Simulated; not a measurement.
# GeP (F-43m): Grüneisen parameters

Wanted: mode Grüneisen parameters of GeP (F-43m).

Program: an electronic-structure code. Level of theory: DFT PBEsol, scalar-relativistic, plane waves, PAW; PAW set soft_1. Results are calculated unless marked as measured.

**1. The starting structure**

Symmetry: F-43m, No. 216, cubic system. The conventional cell has a = 5.609 Å, b = 5.609 Å, c = 5.609 Å, α = 90.00°, β = 90.00°, γ = 90.00°. Nearest to Ge lie 4 P at 2.43 Å. P has 4 Ge at 2.43 Å nearest. Farther neighbours are not listed.

**2. The dispersion**

The cell comes from relaxations at this level that are not shown. Stability and thermal properties need the whole zone. Linear response on a 4×4×4 q mesh gives force constants as far as a supercell of that size would.

input.yaml

```yaml
crystal:
  lattice:
    - [0.0, 2.8042819931, 2.8042819931]
    - [2.8042819931, 0.0, 2.8042819931]
    - [2.8042819931, 2.8042819931, 0.0]
  atoms:
    - { symbol: Ge, position: [0.0, 0.0, 0.0] }
    - { symbol: P, position: [0.75, 0.75, 0.75] }
kpoints:
  mp_grid: { grid: [12, 12, 12] }
hamiltonian:
  xc: pbesol
  pseudopotentials: { kind: paw, paw: { folder: soft_1 }, xc_functional: pbe }
scf:
  occupations: { method: methfessel_paxton, width: 0.2 }
output:
  eigenvalues: true
phonons:
  method: dfpt
  qmesh: [4, 4, 4]
  temperatures: { t_max: 1000, t_step: 50 }
  qpath:
    path:
      - [[0.0, 0.0, 0.0], [-0.5, -0.5, 0.0], [-0.375, -0.375, 0.25]]
      - [[-0.375, 0.0, 0.375], [0.0, 0.0, 0.0], [0.0, 0.0, 0.5], [-0.5, -0.25, 0.25], [-0.5, -0.5, 0.0]]
    npoints: 10
```

Run with:

```console
$ dft run input.yaml --threads 4 --pin off --max-ram 10240MiB --backend cpu --events-out ev --progress --plain --runs-dir out
```

Numbers of over 12 decimals in the logs are rounded to 6 here.

The program printed:

```text
Engine: dft, aarch64-unknown-linux-gnu
Pseudopotentials: kind: paw
Pseudopotential: Ge, paw, valence charge 14, recommended cutoff 420 eV (normal), soft_1/Ge.paw
Pseudopotential: P, paw, valence charge 5, recommended cutoff 420 eV (normal), soft_1/P.paw
Functional definition: PBEsol
  exchange = pbesol_x
  correlation = pbesol_c
Crystal: 2 atoms, lattice volume = 44.106 Å³
Basis set: ecut = 420 eV, 869 PW (Γ), exchange–correlation on 54×54×54 points (8 copies of the dense FFT grid, shifted against one another)
Bands: 14, of which v1, the nominal top of the filled ones, is band 10 counted from 1 (9 counted from 0)
Symmetry: 24 space group operations
k-points: 72 of 1728 (time reversal used)
Non-local potential: Ge, projectors of the file, l = 0: 2, l = 1: 2, l = 2: 3, l = 3: 1
Non-local potential: P, projectors of the file, l = 0: 2, l = 1: 2, l = 2: 1
PAW form: soft (Blöchl's): semilocal exchange-correlation on the pseudo side does not see the compensation charge
PAW frozen core: Ge, regenerated for the run's functional, and the local potential with it (the file was generated under x = pbe(κ = 0.804, μ = 0.219515), c = pbe(β = 0.066725))
PAW frozen core: P, regenerated for the run's functional, and the local potential with it (the file was generated under x = pbe(κ = 0.804, μ = 0.219515), c = pbe(β = 0.066725))
PAW one-centre angular grid: Ge, 590 points (default); XC on 64 Gauss nodes
PAW one-centre angular grid: P, 110 points (default); XC on 64 Gauss nodes
Initial density: superposition of atomic densities (chi_scale 0.1, normalization cell, long waves kept (reshape's long-wave potential 0.00 eV rms))
Initial wavefunctions: pseudopotential atomic-orbital guess
Functional: x = pbesol(κ = 0.804, μ = 0.123457), c = pbesol(β = 0.046)
SCF iter   1: F=—  HF=-4993.091384 eV  |F-HF|=—  |Δ(HF+E_count)|=         —  Δρ=2.97e-2  dr2=3.62e-1  ethr=3.10e-3  ⟨swp⟩=6.0  Hψ=6500  notcnv=0
preconditioner: auto → Kerker (q_TF=auto, 2.371 Å⁻¹)  [metal: Δε(μ)=0.008 eV  Ē_g=10.324 eV  σ=0.200 eV  W_gap=0.04  n_scr=14 (ndim 8)  ℏωp=16.8 eV  f_vac=0.000  D(μ)=2.10/eV (n_scr^D=14)]
SCF iter   2: F=—  HF=-4993.033750 eV  |F-HF|=—  |Δ(HF+E_count)|=   5.76e-2  S|Δr|=    0.00e0  Δρ=1.84e-2  dr2=1.42e-1  ethr=1.90e-3  ⟨swp⟩=1.0  Hψ=1585  notcnv=0
SCF iter   3: F=—  HF=-4992.996428 eV  |F-HF|=—  |Δ(HF+E_count)|=   3.73e-2  S|Δr|=    0.00e0  Δρ=2.30e-3  dr2=4.55e-3  ethr=7.47e-4  ⟨swp⟩=1.5  Hψ=1138  notcnv=0
SCF iter   4: F=—  HF=-4992.996466 eV  |F-HF|=—  |Δ(HF+E_count)|=   3.89e-5  S|Δr|=    0.00e0  Δρ=1.23e-3  dr2=9.41e-4  ethr=2.39e-5  ⟨swp⟩=2.0  Hψ=1610  notcnv=0
SCF iter   5: F=—  HF=-4992.996687 eV  |F-HF|=—  |Δ(HF+E_count)|=   2.20e-4  S|Δr|=    0.00e0  Δρ=6.01e-4  dr2=1.29e-4  ethr=4.95e-6  ⟨swp⟩=2.0  Hψ=1703  notcnv=0
SCF iter   6: F=—  HF=-4992.996612 eV  |F-HF|=—  |Δ(HF+E_count)|=   7.53e-5  S|Δr|=    0.00e0  Δρ=1.16e-4  dr2=3.08e-6  ethr=6.79e-7  ⟨swp⟩=2.0  Hψ=1706  notcnv=0
SCF iter   7: F=—  HF=-4992.996619 eV  |F-HF|=—  |Δ(HF+E_count)|=   7.85e-6  S|Δr|=    0.00e0  Δρ=2.55e-5  dr2=2.43e-7  ethr=1.62e-8  ⟨swp⟩=2.7  Hψ=1820  notcnv=0
SCF iter   8: F=—  HF=-4992.996618 eV  |F-HF|=—  |Δ(HF+E_count)|=   1.78e-6  S|Δr|=    0.00e0  Δρ=5.52e-6  dr2=1.89e-8  ethr=1.28e-9  ⟨swp⟩=2.3  Hψ=1377  notcnv=0
SCF iter   9: F=—  HF=-4992.996618 eV  |F-HF|=—  |Δ(HF+E_count)|=   7.43e-9  S|Δr|=    0.00e0  Δρ=1.77e-6  dr2=2.43e-9  ethr=9.95e-11  ⟨swp⟩=2.3  Hψ=1258  notcnv=0
SCF iter  10: F=—  HF=-4992.996618 eV  |F-HF|=—  |Δ(HF+E_count)|=   1.13e-9  S|Δr|=    0.00e0  Δρ=4.07e-7  dr2=4.36e-11  ethr=1.28e-11  ⟨swp⟩=2.8  Hψ=1685  notcnv=0
SCF iter  11: F=-4992.996618 eV  HF=-4992.996618 eV  |F-HF|=9.09e-13  |Δ(HF+E_count)|=  4.09e-11  S|Δr|=    0.00e0  Δρ=6.80e-8  dr2=1.51e-12  ethr=1.00e-12  ⟨swp⟩=7.3  Hψ=5139  notcnv=0
SCF 1 converged in 11 iterations: F = -4992.996618 eV  dr2 = 1.51e-12
  greatest PAW one-centre occupation: 0.998 electrons in one spin orbital (limit 2), on the Ge atom at site 0 (counted from 0), in its partial waves of l = 2
phonons: the bands overlap, so this run is a metal and interpolates without the dipole-dipole term. If the crystal is really an insulator or semiconductor, its LO-TO splitting is missing
NSCF: frozen V_eff on 72 k-points
NSCF: frozen V_eff on 163 k-points
DFPT response loops at q = (0, 0, 0) (fractional): preconditioner auto → Kerker (q_TF=auto, 2.371 Å⁻¹) (partly filled bands, converged f_vac=0.000); β = 1.00, the filter's whole step (`scf.mixing.beta` (0.50) is not read by the response loops under this deck's `scf.mixing.preconditioner`; to damp them name `kerker` or `kerker_dos`, under which they read `scf.mixing.beta`, and type it under 1.00, their step now; both keys bind the ground state too); Broyden in place of MSR1
NSCF: frozen V_eff on 1872 k-points
DFPT response loops at q = (0, 0, 0.25) (fractional): mixed as the last ones told, above
NSCF: frozen V_eff on 952 k-points
DFPT response loops at q = (0, 0, -0.5) (fractional): mixed as the last ones told, above
NSCF: frozen V_eff on 1020 k-points
DFPT response loops at q = (0, 0.25, 0.25) (fractional): mixed as the last ones told, above
NSCF: frozen V_eff on 3456 k-points
DFPT response loops at q = (0, 0.25, -0.5) (fractional): mixed as the last ones told, above
NSCF: frozen V_eff on 1872 k-points
DFPT response loops at q = (0, 0.25, -0.25) (fractional): mixed as the last ones told, above
NSCF: frozen V_eff on 560 k-points
DFPT response loops at q = (0, -0.5, -0.5) (fractional): mixed as the last ones told, above
NSCF: frozen V_eff on 1020 k-points
DFPT response loops at q = (0.25, -0.5, -0.25) (fractional): mixed as the last ones told, above
SCF converged after 11 iterations
Stability not checked: this state was not tested for a lower state beside it, because cold or Methfessel-Paxton smearing, or corrected tetrahedra, fill the levels in a way that the test cannot read (fill_not_monotonic; see scf.lower_state_search)
Free energy (F): -4992.996618 eV
Harris-Foulkes:  -4992.996618 eV  (|F-HF|=9.09e-13)
Internal energy: -4992.991858 eV  (E = F + TS)
E sigma→0 (E₀):  -4992.995428 eV
Entropy (-TS):   -0.004760 eV (-2.380 meV/atom)
Fermi energy:    7.821705 eV
--- Per-component energies (eV) ---
  E_band       = -163.526014
  E_kinetic    = 159.643917
  E_local      = -2453.471198  (includes V_loc(G=0)·N_el)
  E_nonlocal   = 250.565494
  E_hartree    = 1150.272532
  E_xc         = -142.659066
  E_vxc        = -125.334244  (∫ρ·V_xc dr)
  E_paw        = -2513.448531  (= ΣΔE_a)
  E_vpaw       = -295.475067  (= ΣTr[D̂ρ^β])
  E_aug_tail   = 0.000018  (compensation charges beyond the density's cutoff)
  E_ewald      = -1444.859058
  E_core_change = 0.964034  (= ΣΔE_core)
  E_smearing   = -0.004760  (= −TS)
  E_closure    = -0.000000  (closes the sum)
  Σ components = -4992.996618   (vs F -4992.996618, Δ=0.00e0)
--- Band table (eV; the first three rows and the last of 72) ---
  k-point 0: bands = [... 6 lower, 5.5142, 5.6647, 5.6647, 5.6647, 8.9333, 8.9333, 8.9333, 13.4870]
  k-point 1: bands = [... 6 lower, 4.2168, 5.5546, 5.5546, 6.5944, 9.0986, 9.0986, 9.1328, 13.8834]
  k-point 2: bands = [... 6 lower, 2.7740, 5.2992, 5.2992, 6.8644, 9.4767, 9.4767, 9.9532, 14.6314]
  k-point 71: bands = [... 6 lower, -1.8672, 2.4992, 2.5726, 9.7185, 10.4784, 10.8126, 11.4457, 16.0856]
--- Phonons (Γ-DFPT): 2 representative perturbations + reference (Σ response iterations 6) ---
  ASR residual: 1.183e-5 → 0.000e0 eV/Å²; symmetrization residual: 1.849e-6 eV/Å²
  ASR residual per site (eV/Å²): 1.18e-5 4.63e-6
  Γ frequencies (cm⁻¹): 0.00 0.00 0.00 245.91 245.91 245.91
--- Phonons (arbitrary-q DFPT): 8 irreducible q on the 4×4×4 mesh ---
  q = [0.0000, 0.0000, 0.0000] (star 1, of the zone-centre solve; hermiticity 7.66e-7, symmetrization 4.27e-12): -0.00 -0.00 0.00 245.91 245.91 245.91
  q = [0.0000, 0.0000, 0.2500] (star 8, 2 solved perturbations on 936 of 1728 k-point pairs; hermiticity 5.50e-7, symmetrization 1.56e-12): -115.50 -39.85 -39.85 202.64 259.12 259.12
  q = [0.0000, 0.0000, -0.5000] (star 4, 2 solved perturbations on 476 of 1728 k-point pairs; hermiticity 7.47e-7, symmetrization 1.30e-12): -21.48 -21.48 122.21 128.05 262.01 262.01
  q = [0.0000, 0.2500, 0.2500] (star 6, 4 solved perturbations in 1608 linear systems a pass and spin channel, the states on 510 of 1728 k-point pairs; hermiticity 4.95e-7, symmetrization 1.29e-12): -87.64 -62.88 -62.88 149.76 261.39 261.39
  q = [0.0000, 0.2500, -0.5000] (star 24, 4 solved perturbations in 5328 linear systems a pass and spin channel, the states on 1728 of 1728 k-point pairs; hermiticity 7.49e-7, symmetrization 5.48e-13): -100.30 -55.64 79.51 141.70 190.02 234.11
  q = [0.0000, 0.2500, -0.2500] (star 12, 4 solved perturbations in 2892 linear systems a pass and spin channel, the states on 936 of 1728 k-point pairs; hermiticity 7.40e-7, symmetrization 8.02e-13): -121.13 -66.96 -45.89 162.10 186.26 251.13
  q = [0.0000, -0.5000, -0.5000] (star 3, 4 solved perturbations in 886 linear systems a pass and spin channel, the states on 280 of 1728 k-point pairs; hermiticity 1.49e-6, symmetrization 1.38e-12): 46.72 46.72 132.30 159.33 232.49 232.49
  q = [0.2500, -0.5000, -0.2500] (star 6, 4 solved perturbations in 1544 linear systems a pass and spin channel, the states on 510 of 1728 k-point pairs; hermiticity 1.04e-6, symmetrization 1.34e-12): -120.20 -83.36 69.04 146.26 163.00 187.60
  sum rule: each row above includes the acoustic sum rule's correction from the zone centre's row sums; it moved no ω² by more than (0.21 cm⁻¹)²
  mesh force constants: q→R imaginary residual 6.76e-18; ASR residual 1.183e-5 → 0.000e0 eV/Å²; symmetrization residual 3.553e-15 eV/Å²
  interpolated dispersion: 62 rows × 6 modes
  density of states and harmonic sums: on the 20×20×20 q-mesh, interpolated from the force constants of a 4×4×4 supercell (no non-analytic term)
  largest difference from the sums on the solved wave vectors: F 1.43e-2 eV, S 1.51e-5 and C_V 3.29e-6 eV/K
  zero-point energy: 0.040242 eV/cell   skipped modes (ω ≤ 0): 600, of them read as no rigid motion or as one in doubt: 597 (2.343e0 modes/cell left out, lowest -121.13 cm⁻¹)   left out of the sums: 3.91e-1 of the cell's modes: C_V's classical limit lies that fraction below 3 k_B per atom; for a crystal, a wire or a layer, F and S can be off by more, and a phonons.interpolated_qmesh denser along its periods is the remedy for the sampling
```

Wall time 3.3 min (4 threads of Arm Neoverse V2, shared host); peak memory 2.5 GiB; 13 min of CPU time.

Reading the cycles: dr2 is the Hartree energy of the density residual (eV), the measure of convergence; HF is the Harris–Foulkes estimate of the energy, which meets the free energy F at convergence.

Numbers from this step:

```
volume per atom                                         : 22.05 Å³
gap on the k-mesh                                       : 0 eV
sum-rule residual before enforcement                    : 1.18e-5 eV/Å²
lowest frequency on the path                            : -122.7 cm⁻¹
point group                                             : -43m
highest frequency on the path or at a solved wavevector : 264.1 cm⁻¹
highest optical mode at the zone centre (no LO-TO term) : 245.9 cm⁻¹
lowest optical zone-centre mode                         : 245.9 cm⁻¹
lowest mode on the q mesh (acoustic modes at Γ apart)   : -121.1 cm⁻¹
```

Frequencies (cm⁻¹) solved at each irreducible wavevector; negative means imaginary. Frequencies by wavevector, by row:

| q in reciprocal lattice units | star | mode 1 | mode 2 | mode 3 | mode 4 | mode 5 | mode 6 |
| --- | --- | --- | --- | --- | --- | --- | --- |
| 0 0 0 | 1 | 0 | 0 | 0 | 245.9 | 245.9 | 245.9 |
| 0 0 0.25 | 8 | -115.5 | -39.9 | -39.9 | 202.6 | 259.1 | 259.1 |
| 0 0 -0.5 | 4 | -21.5 | -21.5 | 122.2 | 128.1 | 262 | 262 |
| 0 0.25 0.25 | 6 | -87.6 | -62.9 | -62.9 | 149.8 | 261.4 | 261.4 |
| 0 0.25 -0.5 | 24 | -100.3 | -55.6 | 79.5 | 141.7 | 190 | 234.1 |
| 0 0.25 -0.25 | 12 | -121.1 | -67 | -45.9 | 162.1 | 186.3 | 251.1 |
| 0 -0.5 -0.5 | 3 | 46.7 | 46.7 | 132.3 | 159.3 | 232.5 | 232.5 |
| 0.25 -0.5 -0.25 | 6 | -120.2 | -83.4 | 69 | 146.3 | 163 | 187.6 |

Symmetry leaves 8 wavevectors to solve. The lowest mode among them, the acoustic zeros apart, lies at q = (0, 0.25, -0.25) and is imaginary, 121.1i cm⁻¹, so the energy falls along it.

**3. Relaxing at another volume, volume ratio 0.97**

The volume is scaled by 0.97 and held; symmetry leaves nothing to relax, so this is a single point. The modes can then be followed against volume.

input.yaml, the sections that differ from step 2:

```yaml
crystal:
  lattice:
    - [0.0, 2.7759539756, 2.7759539756]
    - [2.7759539756, 0.0, 2.7759539756]
    - [2.7759539756, 2.7759539756, 0.0]
  atoms:
    - { symbol: Ge, position: [0.0, 0.0, 0.0] }
    - { symbol: P, position: [0.75, 0.75, 0.75] }
output:
  forces: true
  stress: true
  eigenvalues: true
# kpoints, hamiltonian, scf: as in step 2
# phonons: removed
```

The program printed:

```text
[...]
Crystal: 2 atoms, lattice volume = 42.783 Å³
Basis set: ecut = 420 eV, 869 PW (Γ), exchange–correlation on 54×54×54 points (8 copies of the dense FFT grid, shifted against one another)
Bands: 14, of which v1, the nominal top of the filled ones, is band 10 counted from 1 (9 counted from 0)
Symmetry: 24 space group operations
[...]
k-points: 72 of 1728 (time reversal used)
[...]
P = ⅓ Tr σ = 1.4966 GPa (14.966 kbar)
--- Band table (eV; the first three rows and the last of 72) ---
  k-point 0: bands = [... 6 lower, 5.9915, 5.9915, 5.9915, 6.1297, 9.2894, 9.2894, 9.2894, 13.9433]
  k-point 1: bands = [... 6 lower, 4.6336, 5.8770, 5.8770, 7.0960, 9.4608, 9.4608, 9.5077, 14.3491]
  k-point 2: bands = [... 6 lower, 3.1373, 5.6123, 5.6123, 7.3402, 9.8505, 9.8505, 10.3944, 15.0020]
  k-point 71: bands = [... 6 lower, -1.6251, 2.7105, 2.7836, 10.1965, 10.8393, 11.2789, 11.8009, 16.6728]
[key lines of the parts left out:]
SCF converged after 8 iterations
Free energy (F): -4992.990645 eV
Fermi energy:    8.224625 eV
```

The job ended after 1.1 s (4 threads; peak memory 0.35 GiB).

This step gave:

- pressure: 1.497 GPa
- volume per atom: 21.39 Å³

The run ends at a pressure of 1.50 GPa.

**4. Phonons at the other volume, volume ratio 0.97**

The phonons are repeated at this volume on the same k and q meshes.

Edit input.yaml of step 3 so:

```diff
@@ -16,4 +16,11 @@
 output:
-  forces: true
-  stress: true
   eigenvalues: true
+phonons:
+  method: dfpt
+  qmesh: [4, 4, 4]
+  temperatures: { t_max: 1000, t_step: 50 }
+  qpath:
+    path:
+      - [[0.0, 0.0, 0.0], [-0.5, -0.5, 0.0], [-0.375, -0.375, 0.25]]
+      - [[-0.375, 0.0, 0.375], [0.0, 0.0, 0.0], [0.0, 0.0, 0.5], [-0.5, -0.25, 0.25], [-0.5, -0.5, 0.0]]
+    npoints: 10
```

The program printed:

```text
[...]
Crystal: 2 atoms, lattice volume = 42.783 Å³
Basis set: ecut = 420 eV, 869 PW (Γ), exchange–correlation on 54×54×54 points (8 copies of the dense FFT grid, shifted against one another)
Bands: 14, of which v1, the nominal top of the filled ones, is band 10 counted from 1 (9 counted from 0)
Symmetry: 24 space group operations
k-points: 72 of 1728 (time reversal used)
[...]
SCF iter   1: F=—  HF=-4993.086254 eV  |F-HF|=—  |Δ(HF+E_count)|=         —  Δρ=3.09e-2  dr2=3.64e-1  ethr=3.10e-3  ⟨swp⟩=5.9  Hψ=6492  notcnv=0
[...]
SCF iter  11: F=-4992.990645 eV  HF=-4992.990645 eV  |F-HF|=1.82e-12  |Δ(HF+E_count)|=  3.27e-11  S|Δr|=    0.00e0  Δρ=7.16e-8  dr2=1.64e-12  ethr=1.00e-12  ⟨swp⟩=7.4  Hψ=5333  notcnv=0
SCF 1 converged in 11 iterations: F = -4992.990645 eV  dr2 = 1.64e-12
[...]
NSCF: frozen V_eff on 72 k-points
[...]
SCF converged after 11 iterations
[...]
Free energy (F): -4992.990645 eV
[...]
Internal energy: -4992.986686 eV  (E = F + TS)
E sigma→0 (E₀):  -4992.989655 eV
Entropy (-TS):   -0.003959 eV (-1.980 meV/atom)
Fermi energy:    8.224613 eV
[...]
--- Band table (eV; the first three rows and the last of 72) ---
  k-point 0: bands = [... 6 lower, 5.9914, 5.9914, 5.9914, 6.1297, 9.2893, 9.2893, 9.2893, 13.9433]
  k-point 1: bands = [... 6 lower, 4.6336, 5.8770, 5.8770, 7.0960, 9.4607, 9.4607, 9.5077, 14.3491]
  k-point 2: bands = [... 6 lower, 3.1373, 5.6123, 5.6123, 7.3401, 9.8505, 9.8505, 10.3943, 15.0020]
  k-point 71: bands = [... 6 lower, -1.6251, 2.7105, 2.7836, 10.1965, 10.8393, 11.2789, 11.8008, 16.6728]
[...]
ASR residual: 8.296e-6 → 0.000e0 eV/Å²; symmetrization residual: 1.326e-6 eV/Å²
  ASR residual per site (eV/Å²): 8.00e-6 8.30e-6
  Γ frequencies (cm⁻¹): 0.00 0.00 0.00 261.17 261.17 261.17
--- Phonons (arbitrary-q DFPT): 8 irreducible q on the 4×4×4 mesh ---
[...]
interpolated dispersion: 62 rows × 6 modes
[...]
```

The job ended after 3.2 min (4 threads; peak memory 2.4 GiB).

Numbers from this step:

```
sum-rule residual before enforcement                    : 8.30e-6 eV/Å²
lowest frequency on the path                            : -126.0 cm⁻¹
highest frequency on the path or at a solved wavevector : 276 cm⁻¹
highest optical mode at the zone centre (no LO-TO term) : 261.2 cm⁻¹
lowest optical zone-centre mode                         : 261.2 cm⁻¹
lowest mode on the q mesh (acoustic modes at Γ apart)   : -126.0 cm⁻¹
```

Frequencies (cm⁻¹) solved at each irreducible wavevector; negative means imaginary. Frequencies by wavevector, by row:

| q in reciprocal lattice units | star | mode 1 | mode 2 | mode 3 | mode 4 | mode 5 | mode 6 |
| --- | --- | --- | --- | --- | --- | --- | --- |
| 0 0 0 | 1 | 0 | 0 | 0 | 261.2 | 261.2 | 261.2 |
| 0 0 0.25 | 8 | -111.3 | -44.9 | -44.9 | 211.8 | 272.1 | 272.1 |
| 0 0 -0.5 | 4 | -32.3 | -32.3 | 129.6 | 151.2 | 275.4 | 275.4 |
| 0 0.25 0.25 | 6 | -67.7 | -67.7 | -63.3 | 167 | 273.9 | 273.9 |
| 0 0.25 -0.5 | 24 | -103 | -61.4 | 103.5 | 155 | 202.3 | 248.9 |
| 0 0.25 -0.25 | 12 | -115.8 | -72.7 | -19.7 | 175.9 | 197.5 | 263.7 |
| 0 -0.5 -0.5 | 3 | 34.9 | 34.9 | 146.5 | 181.3 | 249.3 | 249.3 |
| 0.25 -0.5 -0.25 | 6 | -126 | -86.8 | 100.4 | 163 | 166.7 | 206.6 |

The highest optical mode at the zone centre (no LO-TO term) is 261.2 cm⁻¹, +15.3 cm⁻¹ against the base run.

**5. Relaxing at another volume, volume ratio 1.03**

The volume is scaled by 1.03 and held; symmetry leaves nothing to relax, so this is a single point. The modes can then be followed against volume.

input.yaml, the sections that differ from step 4:

```yaml
crystal:
  lattice:
    - [0.0, 2.8320489672, 2.8320489672]
    - [2.8320489672, 0.0, 2.8320489672]
    - [2.8320489672, 2.8320489672, 0.0]
  atoms:
    - { symbol: Ge, position: [0.0, 0.0, 0.0] }
    - { symbol: P, position: [0.75, 0.75, 0.75] }
output:
  forces: true
  stress: true
  eigenvalues: true
# kpoints, hamiltonian, scf: as in step 4
# phonons: removed
```

The program printed:

```text
[...]
Crystal: 2 atoms, lattice volume = 45.429 Å³
Basis set: ecut = 420 eV, 893 PW (Γ), exchange–correlation on 54×54×54 points (8 copies of the dense FFT grid, shifted against one another)
Bands: 14, of which v1, the nominal top of the filled ones, is band 10 counted from 1 (9 counted from 0)
Symmetry: 24 space group operations
[...]
k-points: 72 of 1728 (time reversal used)
[...]
P = ⅓ Tr σ = -1.2572 GPa (-12.572 kbar)
--- Band table (eV; the first three rows and the last of 72) ---
  k-point 0: bands = [... 6 lower, 4.9357, 5.3594, 5.3594, 5.3594, 8.5969, 8.5969, 8.5969, 13.0582]
  k-point 1: bands = [... 6 lower, 3.8097, 5.2535, 5.2535, 6.1385, 8.7566, 8.7566, 8.7806, 13.4455]
  k-point 2: bands = [... 6 lower, 2.4248, 5.0067, 5.0067, 6.4210, 9.1238, 9.1238, 9.5425, 14.2822]
  k-point 71: bands = [... 6 lower, -2.0956, 2.3021, 2.3752, 9.2674, 10.1383, 10.3709, 11.1096, 15.5336]
[key lines of the parts left out:]
SCF converged after 8 iterations
Free energy (F): -4992.991310 eV
Fermi energy:    7.442074 eV
```

Wall time 1.2 s (4 threads); peak memory 0.36 GiB; 4.2 s of CPU time.

This step gave:

```yaml
pressure: -1.257 GPa
volume_per_atom: 22.71 Å³
```

The run ends at a pressure of -1.26 GPa.

[end of part 1 of 2]

[Logs are printed without paths, hosts, clocks, repeated set-up lines and the standing remarks that a program may print on its own settings, such as how far it seeks lower states.]

[Hosts, paths, dates, database ids (printed as entryN), source tags and the programs' standing remarks are cut or masked in the printed files.]
